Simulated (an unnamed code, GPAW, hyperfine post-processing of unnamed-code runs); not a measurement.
# An unknown centre in ScF3

A crystal of ScF3 holds a paramagnetic centre. Its spectra are simulated from first-principles parameters (PBE).

Powder spectrum at 9.7 GHz, first derivative, Gaussian lines 1 mT wide from peak to peak, natural isotopes.

Extrema, weak ones left out (mT: height): 343.1: +0.80, 346.0: -1.00.

Powder spectrum at 130 GHz, first derivative, Gaussian lines 0.6 mT wide from peak to peak, natural isotopes.

Extrema, weak ones left out (mT: height): 4581.3: +0.48, 4622.2: +1.00, 4624.6: -0.94, 4632.9: -0.10, 4636.7: -0.79.

ENDOR resolves, among others, these couplings (principal values, MHz): 1 × ¹⁹F: 5.6, 6.7, 64.5; 1 × ¹⁹F: 10.2, 10.8, 46.3; 1 × ¹⁹F: 3.1, 4.4, 36.3; 1 × ¹⁹F: 7.8, 9.1, 36.3.

**Question.** What is the centre: which defect, spin and site?

The model behind the spectra: O₂⁻ on a F site, neutral cell, S = 1/2, g = 2.0031, 2.0090, 2.0274. The widest splitting, about 2.3 mT, comes from 1 × ¹⁹F (I = 1/2), which makes 2 lines. Further structure, up to 1.6 mT, comes from 1 × ¹⁹F (46 MHz), 1 × ¹⁹F (36 MHz) and 1 × ¹⁹F (36 MHz). Other centres could give a similar pattern.

Measured cost of this study's runs, whether or not they are used above (PBE, spin-polarised, Sc8O2F23, 33 atoms), on shared hosts:

| program | run | k-mesh | cutoff | hardware | wall time |
| --- | --- | --- | --- | --- | --- |
| unnamed code | relaxation of atoms and fields at the nuclei | 1×1×1 | 420 eV | 4 threads of Arm Neoverse V1 | 44 s |
| unnamed code | SCF and fields at the nuclei | 2×2×2 | 420 eV | 4 threads of Arm Neoverse V1 | 46 s |

[Hosts, paths, dates, database ids (printed as entryN), source tags and the programs' standing remarks are cut or masked in the printed files.]
